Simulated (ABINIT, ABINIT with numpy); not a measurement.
# BP (scaled on purpose to 1.08 of the tabulated volume): electron–phonon self-energy of the band edges in ABINIT, part 2 of 2

Aim: the zero-point and thermal shift of the gap of BP (scaled on purpose to 1.08 of the tabulated volume) in non-adiabatic Allen–Heine–Cardona theory.

ABINIT 10.8.3; DFT LDA, scalar-relativistic, plane waves, PseudoDojo norm-conserving pseudopotentials.

So far. Step 3 (Phonons and first-order potentials): The ε∞ is isotropic, 9.56. Step 6 (The electron–phonon self-energy, k-mesh 8×8×8, fine …): On the mass shell the zero-point shift moves by +16 meV from the mesh before. The band edge has moved to another point of the mesh, so part of the change comes from another state.

## Step 7: Self-energy, k-mesh 16×16×16, fine mesh 16×16×16

A denser mesh for the sum, with the potentials interpolated from the coarse one.

Contents of eph_q16.abi:

```
# electron-phonon self-energy
optdriver 7
eph_task 4
getddb_filepath "merged_DDB"
getdvdb_filepath "merged_DVDB"
getwfk_filepath "nscf16_14o_WFK"
getpot_filepath "gso_POT"
ddb_ngqpt 4 4 4
eph_ngqpt_fine 16 16 16
eph_stern 1
eph_intmeth 1
zcut 0.01 eV
tmesh 0.0 100.0 9
gw_qprange 0
symsigma 1
eph_frohl_ntheta 12
nfreqsp 241
freqspmax 2.4 eV
prtphdos 0
mixprec 1
boxcutmin 1.1
tolwfr 1.0d-14

# basis, mesh and filling
ecut 38.0
ngkpt 16 16 16
nshiftk 1
shiftk 0.0 0.0 0.0
istwfk *1
occopt 1
nband 14
nstep 100
diemac 9.0
prtebands 0
prtgsr 0

# cell and atoms
acell 3*1.0 Angstrom
rprim 
    -2.327961254 0.0 2.327961254
    0.0 2.327961254 2.327961254
    -2.327961254 2.327961254 0.0
ntypat 2
znucl 5 15
natom 2
typat 1 2
xred 
    0.0 0.0 0.0
    0.25 0.25 0.25
pp_dirpath "./pseudo"
pseudos "B.upf, P.upf"
```

The run is started by

```
$ OMP_NUM_THREADS=1 mpirun -n 4 abinit eph_q16.abi > eph_q16.log
```

Numbers of over 12 decimals in the logs are rounded to 6 here.

The program printed:

```text
- input  file    -> eph_q16.abi
- output file    -> eph_q16.abo
- root for input  files -> eph_q16i
- root for output files -> eph_q16o

 Symmetries : space group F-4 3 m (#216); Bravais cF (face-center cubic)
================================================================================
 Values of the parameters that define the memory need of the present run
     intxc =       0    ionmov =       0      iscf =       7    lmnmax =       6
     lnmax =       6     mgfft =      20  mpssoang =       3    mqgrid =    3001
[...]
tolwfr      1.00000000E-14
            tmesh      0.00000000E+00  1.00000000E+02  9.00000000E+00
            typat      1  2
           xangst      0.0000000000E+00  0.0000000000E+00  0.0000000000E+00
[...]
xcart      0.0000000000E+00  0.0000000000E+00  0.0000000000E+00
                      -2.1996046009E+00  2.1996046009E+00  2.1996046009E+00
             xred      0.0000000000E+00  0.0000000000E+00  0.0000000000E+00
                       2.5000000000E-01  2.5000000000E-01  2.5000000000E-01
             zcut      3.67493222E-04 Hartree
            znucl        5.00000   15.00000

================================================================================
```

Wall time 56 s (4 MPI ranks of Arm Neoverse V1, shared host); peak memory 0.12 GiB.

Bands 1 to 4 are filled; E_QP and Z are left blank where the level sits near a pole and the linearised equation fails. Self energy, by row:

| T (K) | k1 | k2 | k3 | band | E_KS (eV) | E_QP (eV) | E_QP - E_KS (eV) | Re Sigma(E_KS) (eV) | Im Sigma(E_KS) (eV) | Z | Fan-Migdal (eV) | Debye-Waller (eV) |
| --- | --- | --- | --- | --- | --- | --- | --- | --- | --- | --- | --- | --- |
| 0 | 0 | 0 | 0 | 2 | 6.38 | 6.434 | 0.054 | 0.059 | -0.001 | 0.92 | -0.723 | 0.781 |
| 0 | 0 | 0 | 0 | 3 | 6.38 | 6.434 | 0.054 | 0.059 | -0.001 | 0.92 | -0.723 | 0.781 |
| 0 | 0 | 0 | 0 | 4 | 6.38 | 6.434 | 0.054 | 0.059 | -0.001 | 0.92 | -0.723 | 0.781 |
| 0 | 0 | 0 | 0 | 5 | 9.658 | - | - | -0.093 | -0.096 | - | -0.624 | 0.531 |
| 0 | 0 | 0 | 0 | 6 | 9.658 | - | - | -0.093 | -0.096 | - | -0.624 | 0.531 |
| 0 | 0 | 0 | 0 | 7 | 9.658 | - | - | -0.093 | -0.096 | - | -0.624 | 0.531 |
| 300 | 0 | 0 | 0 | 2 | 6.38 | 6.444 | 0.063 | 0.068 | -0.002 | 0.927 | -1.07 | 1.138 |
| 300 | 0 | 0 | 0 | 3 | 6.38 | 6.444 | 0.063 | 0.068 | -0.002 | 0.927 | -1.07 | 1.138 |
| 300 | 0 | 0 | 0 | 4 | 6.38 | 6.444 | 0.063 | 0.068 | -0.002 | 0.927 | -1.07 | 1.138 |
| 300 | 0 | 0 | 0 | 5 | 9.658 | 9.561 | -0.097 | -0.104 | -0.113 | 0.933 | -0.896 | 0.792 |
| 300 | 0 | 0 | 0 | 6 | 9.658 | 9.561 | -0.097 | -0.104 | -0.113 | 0.933 | -0.896 | 0.792 |
| 300 | 0 | 0 | 0 | 7 | 9.658 | 9.561 | -0.097 | -0.104 | -0.113 | 0.933 | -0.896 | 0.792 |
| 600 | 0 | 0 | 0 | 2 | 6.38 | 6.488 | 0.107 | 0.103 | -0.008 | 1.04 | -1.764 | 1.867 |
| 600 | 0 | 0 | 0 | 3 | 6.38 | 6.488 | 0.107 | 0.103 | -0.008 | 1.04 | -1.764 | 1.867 |
| 600 | 0 | 0 | 0 | 4 | 6.38 | 6.488 | 0.107 | 0.103 | -0.008 | 1.04 | -1.764 | 1.867 |
| 600 | 0 | 0 | 0 | 5 | 9.658 | 9.574 | -0.083 | -0.15 | -0.164 | 0.557 | -1.465 | 1.315 |
| 600 | 0 | 0 | 0 | 6 | 9.658 | 9.574 | -0.083 | -0.15 | -0.164 | 0.557 | -1.465 | 1.315 |
| 600 | 0 | 0 | 0 | 7 | 9.658 | 9.574 | -0.083 | -0.15 | -0.164 | 0.557 | -1.465 | 1.315 |
| 0 | 0.375 | 0.375 | 0 | 3 | 2.88 | - | - | -0.009 | -0.055 | - | -0.543 | 0.533 |
| 0 | 0.375 | 0.375 | 0 | 4 | 2.88 | - | - | -0.009 | -0.055 | - | -0.543 | 0.533 |
| 0 | 0.375 | 0.375 | 0 | 5 | 7.684 | 7.634 | -0.05 | -0.054 | -0.001 | 0.939 | -0.321 | 0.267 |
| 300 | 0.375 | 0.375 | 0 | 3 | 2.88 | - | - | -0.003 | -0.069 | - | -0.784 | 0.781 |
| 300 | 0.375 | 0.375 | 0 | 4 | 2.88 | - | - | -0.003 | -0.069 | - | -0.784 | 0.781 |
| 300 | 0.375 | 0.375 | 0 | 5 | 7.684 | 7.626 | -0.059 | -0.064 | -0.001 | 0.92 | -0.468 | 0.404 |
| 600 | 0.375 | 0.375 | 0 | 3 | 2.88 | - | - | 0.005 | -0.105 | - | -1.278 | 1.283 |
| 600 | 0.375 | 0.375 | 0 | 4 | 2.88 | - | - | 0.005 | -0.105 | - | -1.278 | 1.283 |
| 600 | 0.375 | 0.375 | 0 | 5 | 7.684 | 7.601 | -0.083 | -0.095 | -0.003 | 0.874 | -0.77 | 0.675 |

Non-adiabatic Allen-Heine-Cardona theory, fixed cell. Table of shift of the fundamental gap, on the mass shell by temperature:

| temperature (K) | shift of the fundamental gap, on the mass shell (meV) |
| --- | --- |
| 0 | -113 |
| 100 | -113 |
| 200 | -119 |
| 300 | -132 |
| 400 | -151 |
| 500 | -173 |
| 600 | -198 |
| 700 | -224 |
| 800 | -252 |

On the mass shell the zero-point shift moves by +0 meV from the mesh before.

## Step 8: Bands for the sum, k-mesh 24×24×24

Against step 4, at the same geometry, the k-mesh changes.

Contents of nscf24_14.abi:

```
# bands on the mesh of the sum
iscf -2
getden_filepath "gso_DEN"
tolwfr 1.0d-16
nbdbuf 4
prtwf 1

# basis, mesh and filling
ecut 38.0
ngkpt 24 24 24
nshiftk 1
shiftk 0.0 0.0 0.0
istwfk *1
occopt 1
nband 18
nstep 100
diemac 9.0
prtebands 0
prtgsr 0

# cell and atoms
acell 3*1.0 Angstrom
rprim 
    -2.327961254 0.0 2.327961254
    0.0 2.327961254 2.327961254
    -2.327961254 2.327961254 0.0
ntypat 2
znucl 5 15
natom 2
typat 1 2
xred 
    0.0 0.0 0.0
    0.25 0.25 0.25
pp_dirpath "./pseudo"
pseudos "B.upf, P.upf"
```

The mesh is denser.

The run is started by

```
$ OMP_NUM_THREADS=1 mpirun -n 4 abinit nscf24_14.abi > nscf24_14.log
```

The program printed:

```text
- input  file    -> nscf24_14.abi
- output file    -> nscf24_14.abo
- root for input  files -> nscf24_14i
- root for output files -> nscf24_14o

 Symmetries : space group F-4 3 m (#216); Bravais cF (face-center cubic)
================================================================================
 Values of the parameters that define the memory need of the present run
     intxc =       0    ionmov =       0      iscf =      -2    lmnmax =       6
     lnmax =       6     mgfft =      36  mpssoang =       3    mqgrid =    3001
[...]
[...]
                       outvars : Printing only first  50 k-points.
           xangst      0.0000000000E+00  0.0000000000E+00  0.0000000000E+00
[...]
xcart      0.0000000000E+00  0.0000000000E+00  0.0000000000E+00
                      -2.1996046009E+00  2.1996046009E+00  2.1996046009E+00
             xred      0.0000000000E+00  0.0000000000E+00  0.0000000000E+00
                       2.5000000000E-01  2.5000000000E-01  2.5000000000E-01
            znucl        5.00000   15.00000

================================================================================
```

Elapsed: 82 s, on 4 MPI ranks; peak memory 0.12 GiB.

This step gave:

| Item | Value |
| --- | --- |
| gap on the mesh of this run | 1.286 eV |

Against step 4 (now k-mesh 24×24×24), the gap on the mesh of this run goes from 1.44 eV to 1.29 eV.

## Step 9: The electron–phonon self-energy, k-mesh 24×24×24, fine mesh 24×24×24

A denser mesh for the sum, with the potentials interpolated from the coarse one.

eph_q24.abi, as its differences from eph_q16.abi of step 7:

```diff
@@ -5,6 +5,6 @@
 getdvdb_filepath "merged_DVDB"
-getwfk_filepath "nscf16_14o_WFK"
+getwfk_filepath "nscf24_14o_WFK"
 getpot_filepath "gso_POT"
 ddb_ngqpt 4 4 4
-eph_ngqpt_fine 16 16 16
+eph_ngqpt_fine 24 24 24
 eph_stern 1
@@ -25,3 +25,3 @@
 ecut 38.0
-ngkpt 16 16 16
+ngkpt 24 24 24
 nshiftk 1
```

The run is started by

```
$ OMP_NUM_THREADS=1 mpirun -n 4 abinit eph_q24.abi > eph_q24.log
```

The program printed:

```text
- input  file    -> eph_q24.abi
- output file    -> eph_q24.abo
- root for input  files -> eph_q24i
- root for output files -> eph_q24o

 Symmetries : space group F-4 3 m (#216); Bravais cF (face-center cubic)
================================================================================
 Values of the parameters that define the memory need of the present run
     intxc =       0    ionmov =       0      iscf =       7    lmnmax =       6
     lnmax =       6     mgfft =      20  mpssoang =       3    mqgrid =    3001
[...]
tolwfr      1.00000000E-14
            tmesh      0.00000000E+00  1.00000000E+02  9.00000000E+00
            typat      1  2
           xangst      0.0000000000E+00  0.0000000000E+00  0.0000000000E+00
[...]
xcart      0.0000000000E+00  0.0000000000E+00  0.0000000000E+00
                      -2.1996046009E+00  2.1996046009E+00  2.1996046009E+00
             xred      0.0000000000E+00  0.0000000000E+00  0.0000000000E+00
                       2.5000000000E-01  2.5000000000E-01  2.5000000000E-01
             zcut      3.67493222E-04 Hartree
            znucl        5.00000   15.00000

================================================================================
```

The job ended after 2.7 min (4 MPI ranks; peak memory 0.18 GiB).

Bands 1 to 4 are filled; E_QP and Z are left blank where the level sits near a pole and the linearised equation fails. Self energy, by row:

| T (K) | k1 | k2 | k3 | band | E_KS (eV) | E_QP (eV) | E_QP - E_KS (eV) | Re Sigma(E_KS) (eV) | Im Sigma(E_KS) (eV) | Z | Fan-Migdal (eV) | Debye-Waller (eV) |
| --- | --- | --- | --- | --- | --- | --- | --- | --- | --- | --- | --- | --- |
| 0 | 0 | 0 | 0 | 2 | 6.38 | 6.435 | 0.054 | 0.059 | -0.001 | 0.923 | -0.723 | 0.782 |
| 0 | 0 | 0 | 0 | 3 | 6.38 | 6.435 | 0.054 | 0.059 | -0.001 | 0.923 | -0.723 | 0.782 |
| 0 | 0 | 0 | 0 | 4 | 6.38 | 6.435 | 0.054 | 0.059 | -0.001 | 0.923 | -0.723 | 0.782 |
| 0 | 0 | 0 | 0 | 5 | 9.658 | 9.584 | -0.074 | -0.102 | -0.086 | 0.725 | -0.633 | 0.531 |
| 0 | 0 | 0 | 0 | 6 | 9.658 | 9.584 | -0.074 | -0.102 | -0.086 | 0.725 | -0.633 | 0.531 |
| 0 | 0 | 0 | 0 | 7 | 9.658 | 9.584 | -0.074 | -0.102 | -0.086 | 0.725 | -0.633 | 0.531 |
| 300 | 0 | 0 | 0 | 2 | 6.38 | 6.441 | 0.061 | 0.068 | -0.001 | 0.894 | -1.083 | 1.151 |
| 300 | 0 | 0 | 0 | 3 | 6.38 | 6.441 | 0.061 | 0.068 | -0.001 | 0.894 | -1.083 | 1.151 |
| 300 | 0 | 0 | 0 | 4 | 6.38 | 6.441 | 0.061 | 0.068 | -0.001 | 0.894 | -1.083 | 1.151 |
| 300 | 0 | 0 | 0 | 5 | 9.658 | 9.571 | -0.086 | -0.115 | -0.105 | 0.752 | -0.916 | 0.801 |
| 300 | 0 | 0 | 0 | 6 | 9.658 | 9.571 | -0.086 | -0.115 | -0.105 | 0.752 | -0.916 | 0.801 |
| 300 | 0 | 0 | 0 | 7 | 9.658 | 9.571 | -0.086 | -0.115 | -0.105 | 0.752 | -0.916 | 0.801 |
| 600 | 0 | 0 | 0 | 2 | 6.38 | 6.462 | 0.081 | 0.1 | -0.002 | 0.816 | -1.793 | 1.893 |
| 600 | 0 | 0 | 0 | 3 | 6.38 | 6.462 | 0.081 | 0.1 | -0.002 | 0.816 | -1.793 | 1.893 |
| 600 | 0 | 0 | 0 | 4 | 6.38 | 6.462 | 0.081 | 0.1 | -0.002 | 0.816 | -1.793 | 1.893 |
| 600 | 0 | 0 | 0 | 5 | 9.658 | 9.546 | -0.112 | -0.157 | -0.159 | 0.712 | -1.49 | 1.334 |
| 600 | 0 | 0 | 0 | 6 | 9.658 | 9.546 | -0.112 | -0.157 | -0.159 | 0.712 | -1.49 | 1.334 |
| 600 | 0 | 0 | 0 | 7 | 9.658 | 9.546 | -0.112 | -0.157 | -0.159 | 0.712 | -1.49 | 1.334 |
| 0 | 0.4167 | 0.4167 | 0 | 3 | 2.696 | - | - | 0.001 | -0.055 | - | -0.526 | 0.527 |
| 0 | 0.4167 | 0.4167 | 0 | 4 | 2.696 | - | - | 0.001 | -0.055 | - | -0.526 | 0.527 |
| 0 | 0.4167 | 0.4167 | 0 | 5 | 7.666 | 7.616 | -0.049 | -0.052 | -0.001 | 0.951 | -0.282 | 0.23 |
| 300 | 0.4167 | 0.4167 | 0 | 3 | 2.696 | - | - | 0.007 | -0.071 | - | -0.773 | 0.779 |
| 300 | 0.4167 | 0.4167 | 0 | 4 | 2.696 | - | - | 0.007 | -0.071 | - | -0.773 | 0.779 |
| 300 | 0.4167 | 0.4167 | 0 | 5 | 7.666 | 7.607 | -0.059 | -0.063 | -0.001 | 0.93 | -0.417 | 0.354 |
| 600 | 0.4167 | 0.4167 | 0 | 3 | 2.696 | - | - | 0.013 | -0.11 | - | -1.271 | 1.284 |
| 600 | 0.4167 | 0.4167 | 0 | 4 | 2.696 | - | - | 0.013 | -0.11 | - | -1.271 | 1.284 |
| 600 | 0.4167 | 0.4167 | 0 | 5 | 7.666 | 7.581 | -0.085 | -0.096 | -0.002 | 0.883 | -0.691 | 0.595 |

Non-adiabatic Allen-Heine-Cardona theory, fixed cell. Table of shift of the fundamental gap, on the mass shell by temperature:

| temperature (K) | shift of the fundamental gap, on the mass shell (meV) |
| --- | --- |
| 0 | -111 |
| 100 | -112 |
| 200 | -118 |
| 300 | -131 |
| 400 | -150 |
| 500 | -172 |
| 600 | -196 |
| 700 | -221 |
| 800 | -247 |

On the mass shell the zero-point shift moves by +2 meV from the mesh before. The band edge has moved to another point of the mesh, so part of the change comes from another state.

## Step 10: Self-energy on 24×24×24, no Fröhlich term, k-mesh 24×24×24, fine mesh 24×24×24

eph_q24-nofrohl.abi, as its differences from eph_q24.abi of step 9:

```diff
@@ -15,3 +15,3 @@
 symsigma 1
-eph_frohl_ntheta 12
+eph_frohl_ntheta 0
 nfreqsp 241
```

The run is started by

```
$ OMP_NUM_THREADS=1 mpirun -n 4 abinit eph_q24-nofrohl.abi > eph_q24-nofrohl.log
```

The program printed:

```text
- input  file    -> eph_q24-nofrohl.abi
- output file    -> eph_q24-nofrohl.abo
- root for input  files -> eph_q24-nofrohli
- root for output files -> eph_q24-nofrohlo

 Symmetries : space group F-4 3 m (#216); Bravais cF (face-center cubic)
================================================================================
 Values of the parameters that define the memory need of the present run
     intxc =       0    ionmov =       0      iscf =       7    lmnmax =       6
     lnmax =       6     mgfft =      20  mpssoang =       3    mqgrid =    3001
[...]
tolwfr      1.00000000E-14
            tmesh      0.00000000E+00  1.00000000E+02  9.00000000E+00
            typat      1  2
           xangst      0.0000000000E+00  0.0000000000E+00  0.0000000000E+00
[...]
xcart      0.0000000000E+00  0.0000000000E+00  0.0000000000E+00
                      -2.1996046009E+00  2.1996046009E+00  2.1996046009E+00
             xred      0.0000000000E+00  0.0000000000E+00  0.0000000000E+00
                       2.5000000000E-01  2.5000000000E-01  2.5000000000E-01
             zcut      3.67493222E-04 Hartree
            znucl        5.00000   15.00000

================================================================================
```

Elapsed: 2.7 min, on 4 MPI ranks; peak memory 0.17 GiB; 11 min of CPU time.

Bands 1 to 4 are filled; E_QP and Z are left blank where the level sits near a pole and the linearised equation fails. Self energy, by row:

| T (K) | k1 | k2 | k3 | band | E_KS (eV) | E_QP (eV) | E_QP - E_KS (eV) | Re Sigma(E_KS) (eV) | Im Sigma(E_KS) (eV) | Z | Fan-Migdal (eV) | Debye-Waller (eV) |
| --- | --- | --- | --- | --- | --- | --- | --- | --- | --- | --- | --- | --- |
| 0 | 0 | 0 | 0 | 2 | 6.38 | 6.435 | 0.054 | 0.059 | -0.001 | 0.923 | -0.723 | 0.782 |
| 0 | 0 | 0 | 0 | 3 | 6.38 | 6.435 | 0.054 | 0.059 | -0.001 | 0.923 | -0.723 | 0.782 |
| 0 | 0 | 0 | 0 | 4 | 6.38 | 6.435 | 0.054 | 0.059 | -0.001 | 0.923 | -0.723 | 0.782 |
| 0 | 0 | 0 | 0 | 5 | 9.658 | 9.584 | -0.074 | -0.102 | -0.086 | 0.725 | -0.633 | 0.531 |
| 0 | 0 | 0 | 0 | 6 | 9.658 | 9.584 | -0.074 | -0.102 | -0.086 | 0.725 | -0.633 | 0.531 |
| 0 | 0 | 0 | 0 | 7 | 9.658 | 9.584 | -0.074 | -0.102 | -0.086 | 0.725 | -0.633 | 0.531 |
| 300 | 0 | 0 | 0 | 2 | 6.38 | 6.441 | 0.061 | 0.068 | -0.001 | 0.894 | -1.083 | 1.151 |
| 300 | 0 | 0 | 0 | 3 | 6.38 | 6.441 | 0.061 | 0.068 | -0.001 | 0.894 | -1.083 | 1.151 |
| 300 | 0 | 0 | 0 | 4 | 6.38 | 6.441 | 0.061 | 0.068 | -0.001 | 0.894 | -1.083 | 1.151 |
| 300 | 0 | 0 | 0 | 5 | 9.658 | 9.571 | -0.086 | -0.115 | -0.105 | 0.752 | -0.916 | 0.801 |
| 300 | 0 | 0 | 0 | 6 | 9.658 | 9.571 | -0.086 | -0.115 | -0.105 | 0.752 | -0.916 | 0.801 |
| 300 | 0 | 0 | 0 | 7 | 9.658 | 9.571 | -0.086 | -0.115 | -0.105 | 0.752 | -0.916 | 0.801 |
| 600 | 0 | 0 | 0 | 2 | 6.38 | 6.462 | 0.081 | 0.1 | -0.002 | 0.816 | -1.793 | 1.893 |
| 600 | 0 | 0 | 0 | 3 | 6.38 | 6.462 | 0.081 | 0.1 | -0.002 | 0.816 | -1.793 | 1.893 |
| 600 | 0 | 0 | 0 | 4 | 6.38 | 6.462 | 0.081 | 0.1 | -0.002 | 0.816 | -1.793 | 1.893 |
| 600 | 0 | 0 | 0 | 5 | 9.658 | 9.546 | -0.112 | -0.157 | -0.159 | 0.712 | -1.49 | 1.334 |
| 600 | 0 | 0 | 0 | 6 | 9.658 | 9.546 | -0.112 | -0.157 | -0.159 | 0.712 | -1.49 | 1.334 |
| 600 | 0 | 0 | 0 | 7 | 9.658 | 9.546 | -0.112 | -0.157 | -0.159 | 0.712 | -1.49 | 1.334 |
| 0 | 0.4167 | 0.4167 | 0 | 3 | 2.696 | - | - | 0.001 | -0.055 | - | -0.527 | 0.527 |
| 0 | 0.4167 | 0.4167 | 0 | 4 | 2.696 | - | - | 0.001 | -0.055 | - | -0.527 | 0.527 |
| 0 | 0.4167 | 0.4167 | 0 | 5 | 7.666 | 7.617 | -0.049 | -0.052 | -0.001 | 0.951 | -0.281 | 0.23 |
| 300 | 0.4167 | 0.4167 | 0 | 3 | 2.696 | - | - | 0.007 | -0.071 | - | -0.773 | 0.779 |
| 300 | 0.4167 | 0.4167 | 0 | 4 | 2.696 | - | - | 0.007 | -0.071 | - | -0.773 | 0.779 |
| 300 | 0.4167 | 0.4167 | 0 | 5 | 7.666 | 7.607 | -0.059 | -0.063 | -0.001 | 0.93 | -0.417 | 0.354 |
| 600 | 0.4167 | 0.4167 | 0 | 3 | 2.696 | - | - | 0.013 | -0.11 | - | -1.272 | 1.284 |
| 600 | 0.4167 | 0.4167 | 0 | 4 | 2.696 | - | - | 0.013 | -0.11 | - | -1.272 | 1.284 |
| 600 | 0.4167 | 0.4167 | 0 | 5 | 7.666 | 7.581 | -0.085 | -0.096 | -0.002 | 0.883 | -0.691 | 0.595 |

Non-adiabatic Allen-Heine-Cardona theory, fixed cell. The shift of the fundamental gap, on the mass shell by temperature:

| temperature (K) | shift of the fundamental gap, on the mass shell (meV) |
| --- | --- |
| 0 | -111 |
| 100 | -113 |
| 200 | -118 |
| 300 | -131 |
| 400 | -150 |
| 500 | -172 |
| 600 | -196 |
| 700 | -221 |
| 800 | -247 |

This run: without the analytic Froehlich term at the zone centre.

## Step 11: Convergence with the mesh

This step: DFT LDA, scalar-relativistic, plane waves, PseudoDojo norm-conserving pseudopotentials (ABINIT with numpy post-processing).

Hardware: a CPU of Arm Neoverse V1, shared host.

Fundamental gap on each mesh; potentials interpolated from the coarse mesh. Series, by row:

| mesh of the sum | Kohn-Sham gap (eV) | zero-point shift, linearised quasiparticle equation (meV) | zero-point shift on the mass shell (meV) | the same without the Froehlich term at the zone centre (meV) | shift at 300 K on the mass shell (meV) | CPU time with the phonons (s) |
| --- | --- | --- | --- | --- | --- | --- |
| 4x4x4 | 1.445 | -85 | -129 | -182 | -146 | 3441 |
| 8x8x8 | 1.304 | -101 | -113 | -120 | -132 | 3487 |
| 16x16x16 | 1.304 | -104 | -113 | -113 | -132 | 3750 |
| 24x24x24 | 1.286 | -103 | -111 | -111 | -131 | 4386 |

## Step 12: Summary of results

| Quantity | Value |
| --- | --- |
| Kohn–Sham gap | 1.29 eV |
| zero-point shift of the gap, 4×4×4 wavevectors | -129 meV on the mass shell, -85 meV linearised |
| zero-point shift of the gap, 8×8×8 wavevectors | -113 meV on the mass shell, -101 meV linearised |
| zero-point shift of the gap, 16×16×16 wavevectors | -113 meV on the mass shell, -104 meV linearised |
| zero-point shift of the gap, 24×24×24 wavevectors | -111 meV on the mass shell, -103 meV linearised |
| shift at 300 K, densest mesh | -131 meV |

**Reading.** Zero-point motion shifts the gap of BP (scaled on purpose to 1.08 of the tabulated volume) by -111 meV on the densest mesh, 9 % of the Kohn–Sham gap, and heating to 300 K adds -20 meV. The cell is of space group F-43m, at a pressure of -16 GPa at this level. On the densest mesh the valence top moves by +59 meV and the conduction bottom by -52 meV at 0 K. The last refinement of the mesh changed the shift by +2 meV, which is small against the shift. On the 4×4×4, 8×8×8 and 16×16×16 mesh the band edge falls on another point than on the densest one, so the state is not quite the same. Thermal expansion and anharmonic terms are left out, and cutoffs and meshes are modest. On the mass shell means the self-energy taken at the Kohn–Sham level; linearised means that value times the weight Z.

[Launcher and loader lines and one remark on files are left out of these logs.]

[Logs are printed without paths, hosts, clocks, repeated set-up lines and the standing remarks that a program may print on its own settings, such as how far it seeks lower states.]

[Hosts, paths, dates, database ids (printed as entryN), source tags and the programs' standing remarks are cut or masked in the printed files.]
